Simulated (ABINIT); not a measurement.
# A GW chain in ABINIT: BaO (Fm-3m), part 2 of 3

Aim: the G0W0 gap of BaO (Fm-3m) on PBE, step by step.

ABINIT 10.8.3; PBE and many-body steps on it, plane waves. Known limits of the many-body steps: not at the basis limit; no spin-orbit coupling; coarse k mesh.

So far. Step 2 (Ground state): The gap is direct, at (0.500, 0.500, 0.000).

The database entry behind the starting cell differs from later determinations by our own check (about 0.7 % short), so it need not match the best structure at ambient conditions.

### 3. Bands along the symmetry lines

Level of this step: DFT, PBE, plane waves, norm-conserving pseudopotentials (ABINIT).

Levels along a band path, at the cheap level, show where the edges lie and whether the meshes to come will hold them.

Contents of run.abi:

```
acell 3*1.0 Angstrom
rprim 
  -0.000000000000 2.750000000000 2.750000000000
  2.750000000000 -0.000000000000 2.750000000000
  2.750000000000 2.750000000000 -0.000000000000
ntypat 2
znucl 56 8
natom 2
typat 1 2
xred 
  0.000000000000 0.000000000000 0.000000000000
  0.500000000000 0.500000000000 0.500000000000
pp_dirpath "pseudos"
pseudos "Ba.upf, O.upf"
ecut 36
iscf -2
irdden 1
kptopt 0
nkpt 50
kpt 
  0.00000000 0.00000000 0.00000000
  0.06250000 0.00000000 0.06250000
  0.12500000 0.00000000 0.12500000
  0.18750000 0.00000000 0.18750000
  0.25000000 0.00000000 0.25000000
  0.31250000 0.00000000 0.31250000
  0.37500000 0.00000000 0.37500000
  0.43750000 0.00000000 0.43750000
  0.50000000 0.00000000 0.50000000
  0.51562500 0.03125000 0.51562500
  0.53125000 0.06250000 0.53125000
  0.54687500 0.09375000 0.54687500
  0.56250000 0.12500000 0.56250000
  0.57812500 0.15625000 0.57812500
  0.59375000 0.18750000 0.59375000
  0.60937500 0.21875000 0.60937500
  0.62500000 0.25000000 0.62500000
  0.37500000 0.37500000 0.75000000
  0.32812500 0.32812500 0.65625000
  0.28125000 0.28125000 0.56250000
  0.23437500 0.23437500 0.46875000
  0.18750000 0.18750000 0.37500000
  0.14062500 0.14062500 0.28125000
  0.09375000 0.09375000 0.18750000
  0.04687500 0.04687500 0.09375000
  0.00000000 0.00000000 0.00000000
  0.06250000 0.06250000 0.06250000
  0.12500000 0.12500000 0.12500000
  0.18750000 0.18750000 0.18750000
  0.25000000 0.25000000 0.25000000
  0.31250000 0.31250000 0.31250000
  0.37500000 0.37500000 0.37500000
  0.43750000 0.43750000 0.43750000
  0.50000000 0.50000000 0.50000000
  0.50000000 0.46875000 0.53125000
  0.50000000 0.43750000 0.56250000
  0.50000000 0.40625000 0.59375000
  0.50000000 0.37500000 0.62500000
  0.50000000 0.34375000 0.65625000
  0.50000000 0.31250000 0.68750000
  0.50000000 0.28125000 0.71875000
  0.50000000 0.25000000 0.75000000
  0.50000000 0.21875000 0.71875000
  0.50000000 0.18750000 0.68750000
  0.50000000 0.15625000 0.65625000
  0.50000000 0.12500000 0.62500000
  0.50000000 0.09375000 0.59375000
  0.50000000 0.06250000 0.56250000
  0.50000000 0.03125000 0.53125000
  0.50000000 0.00000000 0.50000000
istwfk *1
nband 15
nbdbuf 2
tolwfr 1e-08
nstep 40
prtwf 0
prtvol 0
indata_prefix "in"
outdata_prefix "out"
tmpdata_prefix "tmp"
```

Launch:

```sh
> OMP_NUM_THREADS=1 mpirun -n 4 abinit run.abi > log
```

Numbers of over 12 decimals in the logs are rounded to 6 here.

What it wrote:

```text
.Version 10.8.3 of ABINIT. v10.8.2 released Aug 2026.

 Symmetries : space group Fm -3 m (#225); Bravais cF (face-center cubic)
[... echo of the input left out ...]
== DATASET  1 ==================================================================
-   mpi_nproc: 4, omp_nthreads: 1 (-1 if OMP is not activated)

--- !DatasetInfo
iteration_state: {dtset: 1, }
dimensions: {natom: 2, nkpt: 50, mband: 15, nsppol: 1, nspinor: 1, nspden: 1, mpw: 2922, }
cutoff_energies: {ecut:  36.0, pawecutdg:  -1.0, }
electrons: {nelect:   1.60000000E+01, charge:   0.00000000E+00, occopt:   1.00000000E+00, tsmear:   1.00000000E-02, }

 Real(R)+Recip(G) space primitive vectors, cartesian coordinates (Bohr,Bohr^-1):
 R(1)=  0.0000000  5.1967468  5.1967468  G(1)= -0.0962140  0.0962140  0.0962140
 R(2)=  5.1967468  0.0000000  5.1967468  G(2)=  0.0962140 -0.0962140  0.0962140
 R(3)=  5.1967468  5.1967468  0.0000000  G(3)=  0.0962140  0.0962140 -0.0962140
 Unit cell volume ucvol=  2.8068854E+02 bohr^3
 Angles (23,13,12)=  6.00000000E+01  6.00000000E+01  6.00000000E+01 degrees

 getcut: wavevector=  0.0000  0.0000  0.0000  ngfft=  40  40  40
         ecut(hartree)=     36.000   => boxcut(ratio)=   2.01510

--- Pseudopotential description ------------------------------------------------
- Ba Generated using ONCVPSP code by D. R. Hamann
- 56.00000  10.00000  171031                  znucl, zion, pspdat
12 -101130 2 -1 1958                          pspcod,pspxc,lmax,lloc,mmax
     nproj     2     2     2
  pspatm : epsatm=   26.75150155
         --- l  ekb(1:nproj) -->
             0    6.667868    0.674319
             1    5.008801    0.408242
             2    2.532546    0.415477
 pspatm: atomic psp has been read  and splines computed

- O Generated using ONCVPSP code by D. R. Hamann
-  8.00000   6.00000  171031                  znucl, zion, pspdat
12 -101130 2 -1 936                           pspcod,pspxc,lmax,lloc,mmax
     nproj     2     2     1
  pspatm : epsatm=    6.19545534
         --- l  ekb(1:nproj) -->
[...]
2   -1.331955
 pspatm: atomic psp has been read  and splines computed

--------------------------------------------------------------------------------

================================================================================
 prteigrs : about to open file out_EIG
 Non-SCF case, kpt    1 (  0.00000  0.00000  0.00000), residuals and eigenvalues=
  3.12E-09  7.39E-09  1.46E-09  2.67E-09  2.17E-09  3.38E-09  4.21E-09  9.98E-09
  1.07E-09  4.78E-09  3.44E-09  7.26E-09  2.80E-09  2.11E-09  1.78E-09
 -7.3980E-01 -3.4032E-01 -1.6861E-01 -1.6861E-01 -1.6861E-01  1.9608E-01
  1.9608E-01  1.9608E-01  3.4664E-01  3.8498E-01  3.8498E-01  3.8498E-01
[...]
Non-SCF case, kpt    2 (  0.06250  0.00000  0.06250), residuals and eigenvalues=
  2.95E-09  1.83E-09  4.91E-09  2.98E-09  8.27E-09  3.44E-09  1.90E-09  1.87E-09
[...]
2.94E-09  5.54E-09  4.59E-09  3.88E-09  1.44E-09  1.26E-09  1.38E-09  2.90E-09
  5.30E-09  6.84E-09  8.82E-09  6.75E-09  1.56E-09  3.31E-09  3.21E-09
[...]
Non-SCF case, kpt   49 (  0.50000  0.03125  0.53125), residuals and eigenvalues=
[...]
Non-SCF case, kpt   50 (  0.50000  0.00000  0.50000), residuals and eigenvalues=
[...]
-7.2681E-01 -3.4765E-01 -2.2606E-01 -1.9131E-01 -1.9131E-01  2.0437E-01
  2.0437E-01  2.1221E-01  2.8345E-01  4.3583E-01  5.4353E-01  5.5809E-01
[...]
--- !ResultsGS
iteration_state: {dtset: 1, }
comment   : Summary of ground state results
lattice_vectors:
- [ -0.0000000,   5.1967468,   5.1967468, ]
- [  5.1967468,  -0.0000000,   5.1967468, ]
- [  5.1967468,   5.1967468,  -0.0000000, ]
lattice_lengths: [   7.34931,    7.34931,    7.34931, ]
lattice_angles: [ 60.000,  60.000,  60.000, ] # degrees, (23, 13, 12)
lattice_volume:   2.8068854E+02
convergence: {deltae:  0.000E+00, res2:  0.000E+00, residm:  9.981E-09, diffor:  0.000E+00, }
etotal    :  -4.47291027E+01
entropy   :   0.00000000E+00
fermie    :   2.12211073E-01
cartesian_stress_tensor: null
pressure_GPa: null
xred      :
- [  0.0000E+00,   0.0000E+00,   0.0000E+00, Ba]
- [  5.0000E-01,   5.0000E-01,   5.0000E-01,  O]
cartesian_forces: null
force_length_stats: {min: null, max: null, mean: null, }

 Integrated electronic density in atomic spheres:
 ------------------------------------------------
 Atom  Sphere_radius  Integrated_density
[...]
================================================================================

 ----iterations are completed or convergence reached----

 Mean square residual over all n,k,spin=   44.199E-10; max=  99.812E-10
 reduced coordinates (array xred) for    2 atoms
       0.000000000000      0.000000000000      0.000000000000
       0.500000000000      0.500000000000      0.500000000000

 cartesian coordinates (angstrom) at end:
    1      0.000000     0.000000     0.000000
    2      2.750000     2.750000     2.750000
 length scales=  1.889726125908  1.889726125908  1.889726125908 bohr
              =  1.000000000000  1.000000000000  1.000000000000 angstroms
 prteigrs : about to open file out_EIG
 Eigenvalues (hartree) for nkpt=  50  k points:
 kpt#   1, nband= 15, wtk=  1.00000, kpt=  0.0000  0.0000  0.0000 (reduced coord)
[...]
kpt#   2, nband= 15, wtk=  1.00000, kpt=  0.0625  0.0000  0.0625 (reduced coord)
[...]
kpt#   3, nband= 15, wtk=  1.00000, kpt=  0.1250  0.0000  0.1250 (reduced coord)
[...]
kpt#  49, nband= 15, wtk=  1.00000, kpt=  0.5000  0.0313  0.5313 (reduced coord)
  -0.72680   -0.34797   -0.22577   -0.19169   -0.19055    0.20248    0.20414    0.21202
   0.28536    0.43743    0.54227    0.54454    0.57541    0.59019    0.70604
 kpt#  50, nband= 15, wtk=  1.00000, kpt=  0.5000  0.0000  0.5000 (reduced coord)
  -0.72681   -0.34765   -0.22606   -0.19131   -0.19131    0.20437    0.20437    0.21221
   0.28345    0.43583    0.54353    0.55809    0.57537    0.57537    0.71422

== END DATASET(S) ==============================================================
================================================================================

 -outvars: echo values of variables after computation  --------
            nband          15
             nkpt          50
          spgroup         225
 [... the other variables as echoed above ...]

 Calculation completed.
```

Wall time 9.8 s (4 MPI ranks of Arm Neoverse V1, shared host); peak memory 0.27 GiB; 39 s of CPU time.

Numbers from this step:

```yaml
gap: 1.939 eV
k_of_the_valence_top: 0.5, 0, 0.5
k_of_the_conduction_bottom: 0.5, 0, 0.5
least_direct_gap: 1.939 eV
```

The gap is 1.939 eV, as in the run before at this level.

The electronic bands at the labelled points (eV, zero at the top of the highest filled band; v1 is the highest filled band, c1 the lowest empty one):

| point | v4 | v3 | v2 | v1 | c1 | c2 | c3 | c4 |
| --- | --- | --- | --- | --- | --- | --- | --- | --- |
| Γ | -10.36 | -0.44 | -0.44 | -0.44 | 3.66 | 4.70 | 4.70 | 4.70 |
| halfway | -10.65 | -1.42 | -0.41 | -0.41 | 2.95 | 5.34 | 6.95 | 6.95 |
| X | -10.98 | -0.21 | -0.21 | 0.00 | 1.94 | 6.08 | 9.02 | 9.41 |
| halfway | -10.93 | -0.46 | -0.39 | -0.04 | 2.34 | 6.41 | 7.98 | 9.22 |
| U | -10.81 | -0.99 | -0.81 | -0.16 | 3.39 | 6.59 | 7.12 | 8.67 |
| jump to K | -10.81 | -0.99 | -0.81 | -0.16 | 3.39 | 6.59 | 7.12 | 8.67 |
| halfway | -10.40 | -1.62 | -1.36 | -0.49 | 4.32 | 5.71 | 5.83 | 6.90 |
| Γ | -10.36 | -0.44 | -0.44 | -0.44 | 3.66 | 4.70 | 4.70 | 4.70 |
| halfway | -10.43 | -1.38 | -1.06 | -1.06 | 4.45 | 5.78 | 5.78 | 5.91 |
| L | -10.49 | -2.06 | -1.57 | -1.57 | 4.96 | 7.24 | 7.24 | 8.19 |
| halfway | -10.47 | -1.61 | -0.98 | -0.92 | 4.86 | 5.46 | 7.93 | 7.99 |
| W | -10.43 | -1.42 | -0.22 | -0.22 | 4.60 | 4.60 | 6.96 | 9.90 |
| halfway | -10.71 | -0.85 | -0.27 | -0.08 | 2.71 | 6.58 | 7.07 | 9.42 |
| X | -10.98 | -0.21 | -0.21 | 0.00 | 1.94 | 6.08 | 9.02 | 9.41 |

The electronic bands as a text plot (rows in eV, shown from -8.0 to 7.0 only):

```
    6.7 |+    ++       ++++   +++     ++     +++  +++     +++++
    6.1 |    +  +++++++       +++++         +++      +      +  ++
    5.5 |  ++ ++           +++  +++++      +          +    +
    4.8 |++  +              ++++   +++++++++ ++++++++++++++
    4.2 | +++              +    ++++++   ++++              +
    3.6 |++  +            +           +++                   +
    3.0 |     ++         +                                   +
    2.3 |       +++   +++                                     ++
    1.7 |          +++                                          +
    1.1 |
    0.4 |
   -0.2 |***********************   *****                *********
   -0.8 | ***   ***     ***     ******  *****         **     **
   -1.4 |    ***           ********         *****************
   -2.1 |                                      ******
   -2.7 |
   -3.3 |
   -3.9 |
   -4.6 |
   -5.2 |
   -5.8 |
   -6.4 |
   -7.1 |
   -7.7 |
         Γ           X  U|K            Γ         L        W     X
```

### 4. Empty states on the mesh, 4×4×4 mesh, 168 bands

The sums over transitions need many empty states on a uniform mesh; this step solves for them.

Contents of run.abi:

```
acell 3*1.0 Angstrom
rprim 
  -0.000000000000 2.750000000000 2.750000000000
  2.750000000000 -0.000000000000 2.750000000000
  2.750000000000 2.750000000000 -0.000000000000
ntypat 2
znucl 56 8
natom 2
typat 1 2
xred 
  0.000000000000 0.000000000000 0.000000000000
  0.500000000000 0.500000000000 0.500000000000
pp_dirpath "pseudos"
pseudos "Ba.upf, O.upf"
ecut 36
ngkpt 4 4 4
nshiftk 1
shiftk 0 0 0
kptopt 1
chksymbreak 0
irdden 1
istwfk *1
nband 168
prtvol 0
optdriver 6
gwr_task "HDIAGO"
paral_kgb 0
occopt 1
indata_prefix "in"
outdata_prefix "out"
tmpdata_prefix "tmp"
```

What it wrote:

```text
[banner, memory and clock lines left out]
.Version 10.8.3 of ABINIT. v10.8.2 released Aug 2026.

 Symmetries : space group Fm -3 m (#225); Bravais cF (face-center cubic)
[... echo of the input left out ...]
== DATASET  1 ==================================================================
-   mpi_nproc: 4, omp_nthreads: 1 (-1 if OMP is not activated)

--- !DatasetInfo
iteration_state: {dtset: 1, }
dimensions: {natom: 2, nkpt: 8, mband: 168, nsppol: 1, nspinor: 1, nspden: 1, mpw: 2914, }
cutoff_energies: {ecut:  36.0, pawecutdg:  -1.0, }
electrons: {nelect:   1.60000000E+01, charge:   0.00000000E+00, occopt:   1.00000000E+00, tsmear:   1.00000000E-02, }

.Using double precision arithmetic; gwpc =  8

- Reading GS density from: in_DEN

--- Pseudopotential description ------------------------------------------------
- Ba Generated using ONCVPSP code by D. R. Hamann
- 56.00000  10.00000  171031                  znucl, zion, pspdat
12 -101130 2 -1 1958                          pspcod,pspxc,lmax,lloc,mmax
     nproj     2     2     2
  pspatm : epsatm=   26.75150155
         --- l  ekb(1:nproj) -->
             0    6.667868    0.674319
             1    5.008801    0.408242
             2    2.532546    0.415477
 pspatm: atomic psp has been read  and splines computed

- O Generated using ONCVPSP code by D. R. Hamann
-  8.00000   6.00000  171031                  znucl, zion, pspdat
12 -101130 2 -1 936                           pspcod,pspxc,lmax,lloc,mmax
     nproj     2     2     1
  pspatm : epsatm=    6.19545534
         --- l  ekb(1:nproj) -->
             0    6.056735    0.824024
             1   -4.717130   -1.149271
             2   -1.331955
 pspatm: atomic psp has been read  and splines computed

   5.27151310E+02                                ecore*ucvol(ha*bohr**3)

 Total charge density [el/Bohr^3]
)     Maximum=    9.1694E-01  at reduced coord.    0.4500    0.5500    0.5500
)     Minimum=    4.0572E-04  at reduced coord.    0.0000    0.0000    0.0000
   Integrated=    1.6000E+01

 === KS gaps after direct diagonalization ===
 Direct band gap semiconductor
 Fundamental gap:     1.938 (eV)
   VBM:     5.775 (eV) at k: [ 5.0000E-01,  5.0000E-01,  0.0000E+00]
   CBM:     7.713 (eV) at k: [ 5.0000E-01,  5.0000E-01,  0.0000E+00]
 Direct gap:         1.938 (eV) at k: [ 5.0000E-01,  5.0000E-01,  0.0000E+00]

== END DATASET(S) ==============================================================

 -outvars: echo values of variables after computation  --------
           etotal      0.0000000000E+00
            nband         168
             nkpt           8
          spgroup         225
 [... the other variables as echoed above ...]

 Calculation completed.
```

Run time: 42 s. Hardware: 4 MPI ranks; peak memory 2 GiB.

Numbers from this step:

| Item | Value |
| --- | --- |
| gap | 1.938 eV |
| k of the valence top | 0.5, 0.5, 0 |
| k of the conduction bottom | 0.5, 0.5, 0 |
| least direct gap | 1.938 eV |
| k points computed | 8 |
| lowest point of the top converged band, above the valence top | 122.1385 eV |

On this mesh the gap is 1.938 eV.

### 5. Screening, 4×4×4 mesh, 160 bands, screening to 195.9 eV

The RPA dielectric matrix is built and inverted for each q.

This step: RPA screening on PBE, plane waves, norm-conserving pseudopotentials.

Changes to run.abi since step 4:

```diff
@@ -20,10 +20,11 @@
 chksymbreak 0
-irdden 1
 istwfk *1
-nband 168
-prtvol 0
-optdriver 6
-gwr_task "HDIAGO"
-paral_kgb 0
 occopt 1
+irdwfk 1
+optdriver 3
+nband 160
+ecuteps 7.2
+inclvkb 2
+awtr 1
+symchi 1
 indata_prefix "in"
```

What it wrote:

```text
.Version 10.8.3 of ABINIT. v10.8.2 released Aug 2026.

 Symmetries : space group Fm -3 m (#225); Bravais cF (face-center cubic)
[... echo of the input left out ...]
== DATASET  1 ==================================================================
-   mpi_nproc: 4, omp_nthreads: 1 (-1 if OMP is not activated)

--- !DatasetInfo
iteration_state: {dtset: 1, }
dimensions: {natom: 2, nkpt: 8, mband: 160, nsppol: 1, nspinor: 1, nspden: 1, mpw: 2914, }
cutoff_energies: {ecut:  36.0, pawecutdg:  -1.0, }
electrons: {nelect:   1.60000000E+01, charge:   0.00000000E+00, occopt:   1.00000000E+00, tsmear:   1.00000000E-02, }

 SCREENING: Calculation of the susceptibility and dielectric matrices

 Based on a program developped by R.W. Godby, V. Olevano, G. Onida, and L. Reining.
 Incorporated in ABINIT by V. Olevano, G.-M. Rignanese, and M. Torrent.
.Using double precision arithmetic ; gwpc =  8

[... cell and pseudopotentials left out ...]
--------------------------------------------------------------------------------

 ==== K-mesh for the wavefunctions ====
 Number of points in the irreducible wedge :     8
[... list of points left out ...]
 Together with 48 symmetry operations and time-reversal symmetry
 yields    64 points in the full Brillouin Zone.

 ==== Q-mesh for the screening function ====
 Number of points in the irreducible wedge :     8
[... list of points left out ...]
 Together with 48 symmetry operations and time-reversal symmetry
 yields    64 points in the full Brillouin Zone.

 setmesh: FFT mesh size selected  =    30x   30x   30
          total number of points  =        27000

 vcoul_init : cutoff-mode = AUXILIARY_FUNCTION
 q-points for optical limit:   1
     1)      0.000010    0.000020    0.000030

- screening: taking advantage of time-reversal symmetry
- Maximum band index for partially occupied states nbvw = 8
- Remaining bands to be divided among processors   nbcw = 152
- Number of bands treated by each node ~38

 Number of electrons calculated from density =   16.0000; Expected =   16.0000
 average of density, n =  0.057003
 r_s =    1.6119
 omega_plasma =   23.0305 [eV]

 calculating chi0 at frequencies [eV] :
  1    0.000000E+00    0.000000E+00
  2    0.000000E+00    2.303049E+01

--------------------------------------------------------------------------------
  q-point number  1        q = ( 0.000000, 0.000000, 0.000000) [r.l.u.]
--------------------------------------------------------------------------------
[... chi0 elements left out ...]
 For q-point:  0.000010 0.000020 0.000030
  dielectric constant =   4.1710
  dielectric constant without local fields =   4.6538

  Average fulfillment of the sum rule on Im[epsilon] for q-point    1 :     89.93  [%]
[... wings left out ...]
  q-point number  2        q = ( 0.250000, 0.000000, 0.000000) [r.l.u.]
--------------------------------------------------------------------------------
[... chi0 elements left out ...]
  Average fulfillment of the sum rule on Im[epsilon] for q-point    2 :     97.94  [%]

 [... 6 further q-points ...]
```

The job ended after 36 s (4 MPI ranks; peak memory 1 GiB).

This step gave:

- ε∞ with local fields, on this mesh, along the program's q direction: 4.171
- the same without local fields: 4.654
- plasma frequency: 23.03 eV
- plane waves in the screening matrix: 259

Local fields lower ε∞ by 10 %. On a Γ-centred mesh this coarse the value itself is usually too large, while a short band sum pulls it down.

[end of part 2 of 3]

[Paths, hosts, dates, memory and timing lines, banners, echoed tables and standing remarks are left out of the program output.]

[Logs are printed without paths, hosts, clocks, repeated set-up lines and the standing remarks that a program may print on its own settings, such as how far it seeks lower states.]

[Runs of the session that timed out or met a known fault of the program may be left out.]

[Hosts, paths, dates, database ids (printed as entryN), source tags and the programs' standing remarks are cut or masked in the printed files.]

[G0W0 gaps are taken among the corrected bands and points alone; a level outside them can change the order at an edge.]

[Where the unnamed code stands beside ABINIT at settings called matched, ABINIT's density can come from a denser mesh and the files from another edition; pairs whose starting gaps differed by over 0.03 eV were left out, so agreement reads better than it is.]
